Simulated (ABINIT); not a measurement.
## Quasiparticle gap of PbI2 (P-3m1) in ABINIT

Aim: the G0W0 gap of PbI2 (P-3m1) on PBE, step by step.

Main program and level: ABINIT 10.8.3; PBE and many-body steps on it, plane waves.

Most raw output is cut from this account.

## (1) Starting point

It takes space group P-3m1 (No. 164, trigonal). The conventional cell has a = 4.555 Å, b = 4.555 Å, c = 6.977 Å, α = 90.00°, β = 90.00°, γ = 120.00°. Nearest to Pb lie 6 I at 3.21 Å. Nearest to I lie 3 Pb at 3.21 Å. Farther neighbours and most contacts between anions are not listed.

The cell and positions come from the Crystallography Open Database and are kept as given unless a step says otherwise. Spin-orbit coupling is left out unless a step names it.

## (2) Ground state

This step: ABINIT 10.8.3; DFT, PBE, plane waves, norm-conserving pseudopotentials.

The ground-state density comes first.

Contents of run.abi:

```
acell 3*1.0 Angstrom
rprim 
  4.554999999978 0.000000000005 0.000000000000
  -2.277499999993 3.944745714217 0.000000000000
  0.000000000000 0.000000000000 6.977000000000
ntypat 2
znucl 82 53
natom 3
typat 1 2 2
xred 
  0.000000000000 0.000000000000 0.000000000000
  0.333333333333 0.666666666667 0.265000000000
  0.666666666667 0.333333333333 0.735000000000
pp_dirpath "pseudos"
pseudos "Pb.upf, I.upf"
ecut 34
ngkpt 6 6 4
nshiftk 1
shiftk 0 0 0
kptopt 1
chksymbreak 0
nband 41
occopt 1
tolvrs 1e-10
nstep 60
prtwf 0
optforces 0
optstress 0
indata_prefix "in"
outdata_prefix "out"
tmpdata_prefix "tmp"
```

Command:

```
> OMP_NUM_THREADS=1 mpirun -n 4 abinit run.abi > log
```

It took 4 min on 4 MPI ranks of Intel Xeon Platinum 8259CL at 2.50GHz (Skylake/Cascade Lake), shared host; peak memory 0.59 GiB; 16 min of CPU time.

Numbers from this step:

| Property | Result |
| --- | --- |
| total energy | -22718.9286 eV |
| gap | 2.233 eV |
| k of the valence top | 0, 0, 0.5 |
| k of the conduction bottom | 0, 0, 0.5 |
| least direct gap | 2.233 eV |

The gap is direct, at (0.000, 0.000, 0.500).

## (3) Bands along the symmetry lines

Levels along a band path, at the cheap level, show where the edges lie and whether the meshes to come will hold them.

Contents of run.abi:

```
acell 3*1.0 Angstrom
rprim 
  4.554999999978 0.000000000005 0.000000000000
  -2.277499999993 3.944745714217 0.000000000000
  0.000000000000 0.000000000000 6.977000000000
ntypat 2
znucl 82 53
natom 3
typat 1 2 2
xred 
  0.000000000000 0.000000000000 0.000000000000
  0.333333333333 0.666666666667 0.265000000000
  0.666666666667 0.333333333333 0.735000000000
pp_dirpath "pseudos"
pseudos "Pb.upf, I.upf"
ecut 34
iscf -2
irdden 1
kptopt 0
nkpt 75
kpt 
  0.00000000 0.00000000 0.00000000
  0.06250000 0.00000000 0.00000000
  0.12500000 0.00000000 0.00000000
  0.18750000 0.00000000 0.00000000
  0.25000000 0.00000000 0.00000000
  0.31250000 0.00000000 0.00000000
  0.37500000 0.00000000 0.00000000
  0.43750000 0.00000000 0.00000000
  0.50000000 0.00000000 0.00000000
  0.47916667 0.04166667 0.00000000
  0.45833333 0.08333333 0.00000000
  0.43750000 0.12500000 0.00000000
  0.41666666 0.16666666 0.00000000
  0.39583333 0.20833333 0.00000000
  0.37500000 0.25000000 0.00000000
  0.35416666 0.29166666 0.00000000
  0.33333333 0.33333333 0.00000000
  0.29166666 0.29166666 0.00000000
  0.25000000 0.25000000 0.00000000
  0.20833333 0.20833333 0.00000000
  0.16666666 0.16666666 0.00000000
  0.12500000 0.12500000 0.00000000
  0.08333333 0.08333333 0.00000000
  0.04166667 0.04166667 0.00000000
  0.00000000 0.00000000 0.00000000
  0.00000000 0.00000000 0.06250000
  0.00000000 0.00000000 0.12500000
  0.00000000 0.00000000 0.18750000
  0.00000000 0.00000000 0.25000000
  0.00000000 0.00000000 0.31250000
  0.00000000 0.00000000 0.37500000
  0.00000000 0.00000000 0.43750000
  0.00000000 0.00000000 0.50000000
  0.06250000 0.00000000 0.50000000
  0.12500000 0.00000000 0.50000000
  0.18750000 0.00000000 0.50000000
  0.25000000 0.00000000 0.50000000
  0.31250000 0.00000000 0.50000000
  0.37500000 0.00000000 0.50000000
  0.43750000 0.00000000 0.50000000
  0.50000000 0.00000000 0.50000000
  0.47916667 0.04166667 0.50000000
  0.45833333 0.08333333 0.50000000
  0.43750000 0.12500000 0.50000000
  0.41666666 0.16666666 0.50000000
  0.39583333 0.20833333 0.50000000
  0.37500000 0.25000000 0.50000000
  0.35416666 0.29166666 0.50000000
  0.33333333 0.33333333 0.50000000
  0.29166666 0.29166666 0.50000000
  0.25000000 0.25000000 0.50000000
  0.20833333 0.20833333 0.50000000
  0.16666666 0.16666666 0.50000000
  0.12500000 0.12500000 0.50000000
  0.08333333 0.08333333 0.50000000
  0.04166667 0.04166667 0.50000000
  0.00000000 0.00000000 0.50000000
  0.50000000 0.00000000 0.50000000
  0.50000000 0.00000000 0.43750000
  0.50000000 0.00000000 0.37500000
  0.50000000 0.00000000 0.31250000
  0.50000000 0.00000000 0.25000000
  0.50000000 0.00000000 0.18750000
  0.50000000 0.00000000 0.12500000
  0.50000000 0.00000000 0.06250000
  0.50000000 -0.00000000 0.00000000
  0.33333333 0.33333333 0.50000000
  0.33333333 0.33333333 0.43750000
  0.33333333 0.33333333 0.37500000
  0.33333333 0.33333333 0.31250000
  0.33333333 0.33333333 0.25000000
  0.33333333 0.33333333 0.18750000
  0.33333333 0.33333333 0.12500000
  0.33333333 0.33333333 0.06250000
  0.33333333 0.33333333 0.00000000
istwfk *1
nband 43
nbdbuf 2
tolwfr 1e-08
nstep 40
prtwf 0
prtvol 0
indata_prefix "in"
outdata_prefix "out"
tmpdata_prefix "tmp"
```

The job ended after 3.8 min (4 MPI ranks; peak memory 0.73 GiB).

Numbers from this step:

| Item | Value |
| --- | --- |
| gap | 2.233 eV |
| k of the valence top | 0, 0, 0.5 |
| k of the conduction bottom | 0, 0, 0.5 |
| least direct gap | 2.233 eV |

The gap is 2.233 eV, as in the run before at this level.

The electronic bands at the labelled points (eV, zero at the top of the highest filled band):

```csv
point,band 33,band 34,band 35,band 36,band 37,band 38,band 39,band 40
Γ,-1.02,-0.93,-0.93,-0.71,2.48,3.38,3.38,6.42
halfway,-1.71,-0.76,-0.73,-0.23,2.85,3.65,3.75,5.90
M,-2.09,-1.56,-0.78,-0.38,2.89,3.72,4.76,5.13
halfway,-2.29,-1.50,-1.30,-0.50,3.61,3.98,4.69,5.60
K,-2.31,-1.61,-1.61,-0.69,4.32,4.32,4.60,6.47
halfway,-1.38,-1.31,-0.73,-0.27,3.35,3.54,3.87,6.18
Γ,-1.02,-0.93,-0.93,-0.71,2.48,3.38,3.38,6.42
halfway,-1.11,-0.82,-0.82,-0.27,2.36,3.28,3.28,6.56
A,-1.16,-0.76,-0.76,0.00,2.23,3.19,3.19,6.47
halfway,-1.54,-1.35,-0.97,-0.44,3.17,3.79,4.03,6.12
L,-1.73,-1.34,-1.14,-0.66,3.25,3.77,4.17,5.85
halfway,-2.20,-0.93,-0.85,-0.39,3.39,3.70,3.99,6.40
H,-2.66,-0.77,-0.77,-0.08,3.39,3.39,4.19,7.10
halfway,-1.77,-1.18,-1.07,-0.21,3.19,3.89,4.07,6.21
A,-1.16,-0.76,-0.76,0.00,2.23,3.19,3.19,6.47
jump to L,-1.73,-1.34,-1.14,-0.66,3.25,3.77,4.17,5.85
halfway,-2.00,-1.13,-0.95,-0.73,3.12,3.94,4.19,5.47
M,-2.09,-1.56,-0.78,-0.38,2.89,3.72,4.76,5.13
jump to H,-2.66,-0.77,-0.77,-0.08,3.39,3.39,4.19,7.10
halfway,-2.51,-1.16,-1.16,-0.37,3.84,3.84,4.40,6.70
K,-2.31,-1.61,-1.61,-0.69,4.32,4.32,4.60,6.47
```

## (4) Empty states on the mesh, 3×3×2 mesh, 118 bands

The sums over transitions need many empty states on a uniform mesh; this step solves for them.

Contents of run.abi:

```
acell 3*1.0 Angstrom
rprim 
  4.554999999978 0.000000000005 0.000000000000
  -2.277499999993 3.944745714217 0.000000000000
  0.000000000000 0.000000000000 6.977000000000
ntypat 2
znucl 82 53
natom 3
typat 1 2 2
xred 
  0.000000000000 0.000000000000 0.000000000000
  0.333333333333 0.666666666667 0.265000000000
  0.666666666667 0.333333333333 0.735000000000
pp_dirpath "pseudos"
pseudos "Pb.upf, I.upf"
ecut 34
ngkpt 3 3 2
nshiftk 1
shiftk 0 0 0
kptopt 1
chksymbreak 0
iscf -2
irdden 1
istwfk *1
nband 118
nbdbuf 10
tolwfr 1e-09
nstep 60
prtvol 0
indata_prefix "in"
outdata_prefix "out"
tmpdata_prefix "tmp"
```

Run time: 2.1 min. Hardware: 4 MPI ranks; peak memory 0.44 GiB.

Numbers from this step:

| Quantity | Value |
| --- | --- |
| gap | 2.233 eV |
| k of the valence top | 0, 0, 0.5 |
| k of the conduction bottom | 0, 0, 0.5 |
| least direct gap | 2.233 eV |
| k points computed | 6 |
| lowest point of the top converged band, above the valence top | 34.23 eV |

On this mesh the gap is 2.233 eV.

## (5) Screening, 3×3×2 mesh, 108 bands, screening to 87.1 eV

The RPA dielectric matrix is built and inverted for each q.

This step: RPA screening on PBE, plane waves, norm-conserving pseudopotentials.

run.abi: that of step 4 with these lines changed.

```diff
@@ -21,10 +21,11 @@
 chksymbreak 0
-iscf -2
-irdden 1
 istwfk *1
-nband 118
-nbdbuf 10
-tolwfr 1e-09
-nstep 60
-prtvol 0
+occopt 1
+irdwfk 1
+optdriver 3
+nband 108
+ecuteps 3.2
+inclvkb 2
+awtr 1
+symchi 1
 indata_prefix "in"
```

The job ended after 70 s (4 MPI ranks; peak memory 1.3 GiB; 4.7 min of CPU time).

This step gave:

| Quantity | Value |
| --- | --- |
| ε∞ with local fields, on this mesh, along the program's q direction | 6.076 |
| the same without local fields | 7.521 |
| plasma frequency | 28.14 eV |
| plane waves in the screening matrix | 239 |

Local fields lower ε∞ by 19 %. On a Γ-centred mesh this coarse the value itself is usually too large, while a short band sum pulls it down.

## (6) Self-energy, 3×3×2 mesh, 108 bands, screening to 87.1 eV

The self-energy is evaluated for the states that the input lists, and the levels follow from it, in one-shot runs by the linearised quasiparticle equation.

This step: G0W0 on PBE, plane waves, norm-conserving pseudopotentials.

run.abi: that of step 5 with these lines changed.

```diff
@@ -24,8 +24,17 @@
 irdwfk 1
-optdriver 3
+optdriver 4
 nband 108
+gwcalctyp 0
+ecutsigx 34
+symsigma 1
+nkptgw 2
+kptgw 
+  0.0000000000 0.0000000000 0.5000000000
+  0.0000000000 0.0000000000 0.0000000000
+bdgw 
+  34 39
+  34 39
 ecuteps 3.2
-inclvkb 2
-awtr 1
-symchi 1
+irdscr 1
+ppmodel 1
 indata_prefix "in"
```

Run time: 16 s. Hardware: 4 MPI ranks; peak memory 1.1 GiB; 62 s of CPU time.

Numbers from this step:

```yaml
g0w0_gap_on_the_points_computed: 2.968 eV
starting_gap_on_the_mesh: 2.233 eV
k_of_the_valence_top: 0, 0, 0.5
k_of_the_conduction_bottom: 0, 0, 0.5
z_at_the_valence_top: 0.805
z_at_the_conduction_bottom: 0.827
least_direct_g0w0_gap_on_the_computed_points: 2.968 eV
```

The gap on the mesh goes from 2.23 eV to 2.97 eV, a correction of +0.74 eV.

Limits: finite bands, cutoff and mesh; no spin-orbit coupling; coarse k mesh. v1 is the top filled band, c1 the lowest empty one. The levels before and after the correction (eV, zero at the valence-band top of each column):

|  | conduction bottom | valence top |
| --- | --- | --- |
| Kohn-Sham | 2.23 | 0.00 |
| G0W0 | 2.97 | 0.00 |

```csv
,level,energy (eV)
Kohn-Sham,(0 0 0.5) v3-v2,-0.757
Kohn-Sham,(0 0 0.5) v1,0.000
Kohn-Sham,(0 0 0.5) c1,2.233
Kohn-Sham,(0 0 0.5) c2-c3,3.194
G0W0,(0 0 0.5) v3-v2,-0.961
G0W0,(0 0 0.5) v1,0.000
G0W0,(0 0 0.5) c1,2.968
G0W0,(0 0 0.5) c2-c3,4.112
```

## (7) Where the time went

Times are wall times on 4 MPI ranks of Intel Xeon Platinum 8259CL at 2.50GHz (Skylake/Cascade Lake), shared host, good to a factor of about two.

```csv
step,time,share,memory (GiB)
ground state,4 min,35 %,0.59
bands along the symmetry lines,3.8 min,34 %,0.73
empty states on the mesh,2.1 min,19 %,0.44
screening,70 s,10 %,1.3
self-energy,16 s,2 %,1.1
```

## (8) Summary of results

```
PBE gap              : 2.23 eV, direct
G0W0 gap on the mesh : 2.97 eV
GW settings          : 3×3×2 mesh, 108 bands, screening to 87.1 eV, Godby-Needs plasmon pole
known limits         : not at the basis limit; no spin-orbit coupling; coarse k mesh
```

G0W0 moves the gap on the mesh from 2.23 eV to 2.97 eV (+0.74 eV), with Z of 0.81 and 0.83 at the edges. Local fields lower the RPA ε∞ on this mesh from 7.52 to 6.08; a Γ-centred mesh this coarse tends to raise both, most where the direct gap is narrow, while a short band sum lowers them. Only 2 of the mesh's irreducible points were corrected, so a valley elsewhere could overtake. Bands and cutoff are finite, so the gap is not at the basis limit. The miss can reach some tenths of an eV and take either sign; the mesh is an error of its own. In the G0W0 run levels were corrected at 2 k points alone, so a gap called «on the mesh» is the least over those, and an edge elsewhere would be missed. The 3×3×2 mesh is coarse for this cell, which bears on the long-range parts of exchange and screening. Where an edge is built on 6p states of lead, bismuth or thallium, scalar-relativistic gaps usually stand too wide, by a few tenths to over one eV. The many-body steps are scalar-relativistic: spin-orbit coupling is not in them.

[Paths, hosts, dates, memory and timing lines, banners, echoed tables and standing remarks are left out of the program output.]

[Logs are printed without paths, hosts, clocks, repeated set-up lines and the standing remarks that a program may print on its own settings, such as how far it seeks lower states.]

[Runs of the session that timed out or met a known fault of the program may be left out.]

[Hosts, paths, dates, database ids (printed as entryN), source tags and the programs' standing remarks are cut or masked in the printed files.]

[G0W0 gaps are taken among the corrected bands and points alone; a level outside them can change the order at an edge.]

[Where the unnamed code stands beside ABINIT at settings called matched, ABINIT's density can come from a denser mesh and the files from another edition; pairs whose starting gaps differed by over 0.03 eV were left out, so agreement reads better than it is.]
